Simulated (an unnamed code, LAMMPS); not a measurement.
## Amorphous ZrO2 at 4.68 g/cm^3 (84 atoms): geometry optimisation

Wanted: the relaxed structure of amorphous ZrO2 at 4.68 g/cm^3 (84 atoms) and its electronic structure.

Calculated with the unnamed code; Kohn-Sham DFT, PBE, PAW (set soft_2), plane waves.

Most raw output is cut from this account.

## (1) Starting point

The cell holds 84 atoms: 28 Zr and 56 O. Its edges and angles: a = 10.697 Å, b = 10.697 Å, c = 10.697 Å, α = 90.0°, β = 90.0°, γ = 90.0°. 84 atoms (28 Zr, 56 O) placed at random at 4.68 g/cm³, melted at 5000 K for 10 ps at fixed volume with the Morse and Coulomb pair potential with partial charges (Pedone, Malavasi, Menziani, Cormack and Segre, J. Phys. Chem. B 110, 11780 (2006)). Quenched from 5000 K to 300 K at 50 K/ps and fixed volume, held 5 ps, then minimised at fixed cell. The density is one point of a scan and needn't be that of the real material.

Before any run, some limits are plain. The quench rate of 50 K/ps is many orders above laboratory rates, so the cell is likely richer in defects and strain than a real sample. The network of bonds at the start is that of the classical potential that made the cell. Only the Γ point is sampled in the main run, in a cell whose shortest periodic width is 11 Å.

## (2) Making the structure

A classical potential supplies the starting structure, since it reaches far longer times than DFT.

This step: classical MD, Morse and Coulomb pair potential with partial charges (Pedone, Malavasi, Menziani, Cormack and Segre, J. Phys. Chem. B 110, 11780 (2006)) (LAMMPS 22 Jul 2025 - Update 4).

Contents of in.lmp:

```
# melt-quench of Zr28O56
units metal
atom_style charge
boundary p p p
region box block 0 10.6975 0 10.6975 0 10.6975
create_box 2 box
mass 1 91.2240   # Zr
mass 2 15.9990   # O
create_atoms 1 random 28 35088 NULL overlap 1.5 maxtry 2000
create_atoms 2 random 56 35095 NULL overlap 1.5 maxtry 2000
pair_style hybrid/overlay pedone 5.5 coul/long 8.0
pair_coeff * * coul/long
pair_coeff 1 2 pedone 0.206237 2.479675 2.436997 1   # Zr-O
pair_coeff 2 2 pedone 0.042395 1.379316 3.618701 22   # O-O
set type 1 charge 2.4
set type 2 charge -1.2
kspace_style pppm 1.0e-4
neigh_modify delay 0 every 1 check yes
thermo_style custom step time temp pe press density
thermo_modify norm yes
timestep 0.002
thermo 100
min_style cg
minimize 1e-4 1e-4 200 2000
reset_timestep 0
velocity all create 5000 35089 mom yes dist gaussian
fix lim all nve/limit 0.05
fix lan all langevin 5000 5000 0.2 35090 zero yes
thermo 500
run 1000 post no
unfix lim
unfix lan
thermo 833
fix md all nvt temp 5000 5000 0.2
run 5000 post no
unfix md
thermo 4700
fix md all nvt temp 5000 300 0.2
run 47000 post no
unfix md
thermo 1250
fix md all nvt temp 300 300 0.2
run 2500 post no
unfix md
thermo 100
min_style cg
minimize 0 1e-3 2000 20000
write_dump all custom glass.dump id type xs ys zs modify sort id
```

The run is started by

```console
$ lmp -in in.lmp -log none -nocite
```

## (3) Single point at the start

A single point comes first, to see the forces before anything moves.

Contents of input.yaml:

```yaml
crystal:
  lattice:
    - [10.6975, 0.0, 0.0]
    - [0.0, 10.6975, 0.0]
    - [0.0, 0.0, 10.6975]
  atoms:
    - { symbol: Zr, position: [0.95688, 0.55314, 0.90419] }
    - { symbol: Zr, position: [0.68355, 0.53669, 0.38308] }
    - { symbol: Zr, position: [0.5042, 0.08026, 0.12556] }
    - { symbol: Zr, position: [0.34234, 0.18966, 0.86938] }
    - { symbol: Zr, position: [0.30227, 0.22515, 0.40217] }
    - { symbol: Zr, position: [0.85496, 0.79902, 0.73388] }
    - { symbol: Zr, position: [0.10055, 0.04439, 0.60087] }
    - { symbol: Zr, position: [0.15226, 0.41721, 0.11649] }
[... 72 atom lines left out ...]
    - { symbol: O, position: [0.71668, 0.86628, 0.60941] }
    - { symbol: O, position: [0.6671, 0.13221, 0.68884] }
    - { symbol: O, position: [0.89783, 0.18051, 0.25608] }
    - { symbol: O, position: [0.32281, 0.74681, 0.01689] }
kpoints:
  mp_grid: { grid: [1, 1, 1] }
hamiltonian:
  xc: pbe
scf:
  occupations: { method: fermi_dirac, width: 0.025 }
output:
  forces: true
```

The run is started by

```console
$ dft run input.yaml --threads 4 --pin off --max-ram 8192MiB --backend cpu --events-out ev --progress --plain --runs-dir out
```

Wall time 16 s (4 threads of Arm Neoverse V1, shared host); peak memory 1.7 GiB; 62 s of CPU time.

Read from the output:

* free energy: -149056.1152 eV
* free energy per atom: -1774.4776 eV/atom
* SCF cycles: 11
* r.m.s. force component: 0.4832 eV/Å
* longest force: 2.227 eV/Å
* Fermi energy: 8.994 eV

The r.m.s. force component of 0.48 eV/Å sets the starting point.

Neighbours are counted within 2.82 Å (O-Zr).

Length of the force by element and coordination:

```csv
element,coordination,atoms,mean length of the force (eV/Å),spread,least,most
O,all,56,0.466,0.234,0.0892,1.18
O,2,6,0.443,0.169,0.199,0.641
O,3,42,0.455,0.235,0.0892,1.18
O,4,8,0.542,0.253,0.185,0.901
Zr,all,28,1.15,0.493,0.311,2.23
Zr,5,3,1.58,0.318,1.16,1.93
Zr,6,20,1.12,0.414,0.321,2.23
Zr,7,5,0.973,0.687,0.311,2.09
```

## (4) Relaxation

The atoms are relaxed in the fixed cell, aiming at the force tolerance of the input.

Changes to input.yaml since step 3:

```diff
@@ -15 +15,4 @@
   forces: true
+relax:
+  f_tol: 0.04
+  max_steps: 250
```

It took 2.3 min on 4 threads; peak memory 1.6 GiB; 8.8 min of CPU time.

Relaxation path:

```csv
step,energy less that of the first step (eV),largest force component (eV/Å)
1,0.0000,2.1742
2,-1.0522,0.9487
3,-1.6676,0.6092
4,-2.1873,0.2773
5,-2.3277,0.1716
6,-2.4159,0.1921
7,-2.4693,0.1780
8,-2.5316,0.1527
9,-2.5866,0.1723
10,-2.6282,0.1210
11,-2.6440,0.0702
12,-2.6497,0.0388
13,-2.6497,0.0388
```

The atoms that moved most (Å):

```csv
atom,dx,dy,dz,length
O60,0.797,0.185,-0.559,0.991
O33,0.252,0.378,0.695,0.830
O69,0.304,0.550,-0.079,0.634
O57,-0.042,0.472,0.402,0.621
O48,-0.203,0.102,0.539,0.585
O54,-0.259,-0.488,-0.132,0.568
O78,0.335,-0.423,-0.036,0.541
Zr15,0.246,-0.374,-0.281,0.529
```

The relaxation changed the energy by -31.5 meV/atom, and atoms moved by 0.28 Å r.m.s., 0.99 Å at most.

## (5) Structure statistics after relaxation

Bonds before and after, by the cutoffs listed below:

```csv
pair,bonds before,bonds after,mean before (Å),mean after (Å),spread before (Å),spread after (Å)
O-Zr,170,168,2.173,2.166,0.102,0.146
```

Density 4.68 g/cm³, 14.57 Å³ an atom.

g(r), total and by pair (bins of 0.2 Å):

```csv
r (Å),total,O-O,O-Zr,Zr-Zr
1.80,0.04,0.00,0.09,0.00
2.00,1.90,0.00,4.27,0.00
2.20,2.56,0.00,5.76,0.00
2.40,0.37,0.05,0.78,0.00
2.60,0.91,1.67,0.37,0.00
2.80,0.86,1.94,0.00,0.00
3.00,1.10,2.29,0.14,0.13
3.20,0.94,1.78,0.18,0.61
3.40,0.91,1.08,0.40,2.26
3.60,0.85,1.02,0.36,2.12
3.80,0.91,0.58,0.82,2.60
4.00,1.11,0.79,1.03,2.75
4.20,1.05,0.91,1.23,0.92
4.40,1.04,0.64,1.67,0.13
4.60,1.03,0.61,1.54,0.65
4.80,1.08,0.68,1.61,0.58
5.00,0.94,0.91,1.12,0.34
5.20,0.99,1.13,0.91,0.73
```

Bonds by pair of elements; cutoffs follow the first minimum of g(r), held within bounds set by covalent radii, and pairs that aren't listed don't count as bonded:

```csv
pair A-B,cutoff (Å),bonds,mean length (Å),spread (Å),shortest (Å),B about A,A about B
O-Zr,2.83,168,2.17,0.146,1.88,3,6
```

How many atoms have how many bonded neighbours:

```csv
element,mean,2,3,4,5,6,7
O,3,8,40,8,0,0,0
Zr,6,0,0,0,6,16,6
```

Bond angles (no mean is given where the spread exceeds 20°):

```csv
angle,count,mean (°),spread (°)
O-Zr-O,426,-,-
Zr-O-Zr,176,117,18.6
```

Bond length by coordination (bonds to H left out):

```csv
element,coordination,atoms,mean bond length (Å)
O,2,8,1.99
O,3,40,2.16
O,4,8,2.27
Zr,5,6,2.09
Zr,6,16,2.16
Zr,7,6,2.23
```

First main peaks of g(r), for some of the pairs, lie near 3.0 Å (O-O) and 2.1 Å (O-Zr). Counting bonds as in the table, 71 % of O atoms have 3 and 57 % of Zr atoms have 6 bonded neighbours. Bonds at O atoms with 2 neighbours average 1.99 Å, against 2.27 Å at those with 4.

## (6) Single point at the relaxed geometry

The electronic structure is read at the final geometry, in a run of its own.

Contents of input.yaml:

```yaml
crystal:
  lattice:
    - [10.6975, 0.0, 0.0]
    - [0.0, 10.6975, 0.0]
    - [0.0, 0.0, 10.6975]
  atoms:
    - { symbol: Zr, position: [0.93481, 0.53672, 0.90933] }
    - { symbol: Zr, position: [0.67371, 0.55325, 0.38524] }
    - { symbol: Zr, position: [0.50246, 0.06527, 0.1267] }
    - { symbol: Zr, position: [0.34692, 0.19807, 0.88321] }
    - { symbol: Zr, position: [0.30023, 0.22019, 0.40325] }
    - { symbol: Zr, position: [0.85235, 0.79463, 0.73077] }
    - { symbol: Zr, position: [0.07805, 0.0435, 0.57976] }
    - { symbol: Zr, position: [0.15571, 0.41745, 0.12474] }
[... 72 atom lines left out ...]
    - { symbol: O, position: [0.71536, 0.86707, 0.61382] }
    - { symbol: O, position: [0.66005, 0.131, 0.68756] }
    - { symbol: O, position: [0.9014, 0.18995, 0.25835] }
    - { symbol: O, position: [0.32191, 0.73898, 0.01197] }
kpoints:
  mp_grid: { grid: [1, 1, 1] }
hamiltonian:
  xc: pbe
scf:
  occupations: { method: fermi_dirac, width: 0.025 }
output:
  forces: true
  stress: true
  populations: true
  dos:
    method: { smearing: { sigma: 0.08 } }
    de: 0.05
    projected: { site_lists: { O: [O], Zr: [Zr] } }
  eigenvalues: true
  write_density: true
  write_potential: true
  volumetric_format: npy
```

Run time: 23 s. Hardware: 4 threads; peak memory 1.7 GiB; 89 s of CPU time.

Numbers from this run:

```
free energy                                      : -149058.7649 eV
free energy per atom                             : -1774.5091 eV/atom
SCF cycles                                       : 10
pressure                                         : -5.586 GPa
r.m.s. force component                           : 0.01154 eV/Å
longest force                                    : 0.04513 eV/Å
Fermi energy                                     : 9.053 eV
gap (highest filled to lowest empty level) : 3.67 eV
spilling of the projection                       : 0.004416
```

Löwdin charges by element and coordination (they lack the spilled electrons, 0.035 e an atom on average):

```csv
element,coordination,atoms,mean charge (e),spread,least,most
O,all,56,-0.683,0.033,-0.757,-0.566
O,2,8,-0.638,0.0389,-0.695,-0.566
O,3,40,-0.688,0.0242,-0.757,-0.646
O,4,8,-0.708,0.0226,-0.729,-0.655
Zr,all,28,1.47,0.0221,1.42,1.51
Zr,5,6,1.47,0.0323,1.42,1.51
Zr,6,16,1.47,0.017,1.44,1.50
Zr,7,6,1.48,0.0214,1.44,1.51
```

States in the cell by windows of 1 eV, zero at the Fermi level; the larger projections on atomic orbitals stand beside the total:

```csv
from (eV),to (eV),total,O p,Zr d
-10,-7,0.0,0.0,0.0
-7,-6,9.8,6.7,2.5
-6,-5,72.3,50.5,18.5
-5,-4,78.3,59.5,15.2
-4,-3,86.2,72.9,9.9
-3,-2,85.2,78.6,4.5
-2,-1,4.2,4.0,0.1
-1,1,0.0,0.0,0.0
1,2,4.5,0.5,3.6
2,3,64.5,6.3,54.1
3,4,71.4,10.7,54.8
```

Between -26 and -10 eV lie 112 more states.

The stored curve holds about 448 of the 672 electrons; the rest, give or take the few that broadening carries across the Fermi level, lie in deeper levels below its range.

The levels nearest the highest filled one (over half full), pooled over k-points and spins:

```csv
level less the highest filled one (eV),occupation
-0.274,2
-0.234,2
-0.215,2
-0.185,2
-0.124,2
0,2
3.67,0
3.81,0
3.87,0
3.93,0
3.97,0
4.05,0
```

Electrostatic potential energy in the ab plane at fractional z = 0.731, with atoms of Zr and O within 0.2 Å of it. With pseudopotentials it is smooth inside the atoms' cores, unlike the true potential.

Ten even steps from '0' (-41 eV) to '9' (14 eV), each cell a mean:
```
779999999999999999999999999998
126999999999645999999999988984
016999999998201799999998756784
679999999998423899999986200377
999999999998888999999974000058
999899744788778999999985000168
788888510488778899999987533677
268889733798888999999999888862
269999999999888999999999999962
799999999999622699999999999997
999999998889511499989999999999
999986688889855899889999999999
999840158889999999888999999989
899841269999998888622699998536
888987899998788898400489998324
888999999973248999744787778778
999999999973249999999752136899
999999999998789999998610003799
999999999999999999998610003799
599999999999999999977752136753
279999999999999999843787788610
489999999999999999966899999842
899999999999999999999999999998
999999999999999999999999999999
```
Columns run along a (10.7 Å; values clipped at the 3rd and 97th percentile), rows up along b (10.7 Å). Atoms in or near the plane, at fractional coordinates: Zr at (0.85, 0.79), Zr at (0.80, 0.24), O at (0.45, 0.88), O at (0.66, 0.39), O at (0.18, 0.45), O at (0.26, 0.72), O at (0.97, 0.13), O at (0.02, 0.90).

Valence density in the ab plane at fractional z = 0.731, with atoms of Zr and O within 0.2 Å of it. It is the smooth field of the valence electrons, not physical close to the nuclei.

Ten even steps from '0' (0.0 e/Å³) to '9' (6.8 e/Å³), each cell a mean:
```
110000000000000000000000000001
762000000000232000000000000003
862000000001597100000000000013
210000000001364100000000244211
000000000000010000000001555410
000000133100000000000001455300
100000377300000000000000121101
520000144100000000000000000025
520000000000011000000000000025
100000000000255200000000000001
000000000000267300000000000000
000012200000122100000000000000
000038720000000000011000000010
000037620000000000255200001342
000001100001110000388300001453
000000000014630000133100000111
000000000015630000000012320000
000000000001100000000035552000
000000000000000000000035552000
200000000000000000011112320134
510000000000000000134200000169
310000000000000000022100000135
000000000000000000000000000001
000000000000000000000000000000
```
Columns run along a (10.7 Å), rows up along b (10.7 Å). Atoms in or near the plane, at fractional coordinates: Zr at (0.85, 0.79), Zr at (0.80, 0.24), O at (0.45, 0.88), O at (0.66, 0.39), O at (0.18, 0.45), O at (0.26, 0.72), O at (0.97, 0.13), O at (0.02, 0.90).

Mean Löwdin charges: O -0.68, Zr +1.47 e (they miss 0.44 % of the electrons, so they add up to more than the cell's charge). The largest share in the top eV of filled states is O p (94 % of the projected weight), and in the lowest eV of empty states Zr d (86 % of the projected weight).

The surroundings of Zr4, which has 5 bonded neighbours where the commonest count for Zr is 6, nearest first, numbered as they follow in the input and with coordinates relative to it.

```csv
atom,x,y,z,distance (Å),bonds,Löwdin charge (e)
Zr4,0.00,0.00,0.00,0.00,5,1.47
O62,0.56,1.34,-1.34,1.98,3,-0.67
O75,-1.00,1.48,0.92,2.01,3,-0.67
O44,1.58,0.36,1.31,2.09,3,-0.68
O48,-1.40,-1.44,-0.70,2.13,3,-0.76
O51,0.53,-1.95,0.99,2.25,3,-0.67
Zr19,-0.56,3.27,-0.39,3.35,7,1.44
Zr12,-0.52,-3.35,-0.13,3.39,6,1.49
Zr3,1.66,-1.42,2.60,3.40,5,1.47
```

The column of bonds counts only the pairs O-Zr within 2.83 Å; other neighbours, such as metal atoms beside each other in a compound, aren't counted, and periodic images can show an atom twice.

## (7) K-mesh 2×2×2

A denser mesh tests the sampling of the Brillouin zone.

Changes to input.yaml since step 6:

```diff
@@ -8,3 +8,3 @@
 kpoints:
-  mp_grid: { grid: [1, 1, 1] }
+  mp_grid: { grid: [2, 2, 2] }
 hamiltonian:
@@ -22,4 +22 @@
   eigenvalues: true
-  write_density: true
-  write_potential: true
-  volumetric_format: npy
```

Wall time 3.9 min (4 threads); peak memory 5.9 GiB; 15 min of CPU time.

The program notes that it cut back its work space to fit the memory limit.

Geometry and reference: those of the single point at the relaxed geometry.

Forces differ from those of the single point at the relaxed geometry by 10 meV/Å r.m.s.; the energy by -0.71 meV/atom. It took 3.9 min and 10 cycles; the reference's time can't be set against it, since the two runs asked for unlike analyses.

(Part 1 of 2 ends here.)

[Logs are printed without paths, hosts, clocks, repeated set-up lines and the standing remarks that a program may print on its own settings, such as how far it seeks lower states.]

[Hosts, paths, dates, database ids (printed as entryN), source tags and the programs' standing remarks are cut or masked in the printed files.]
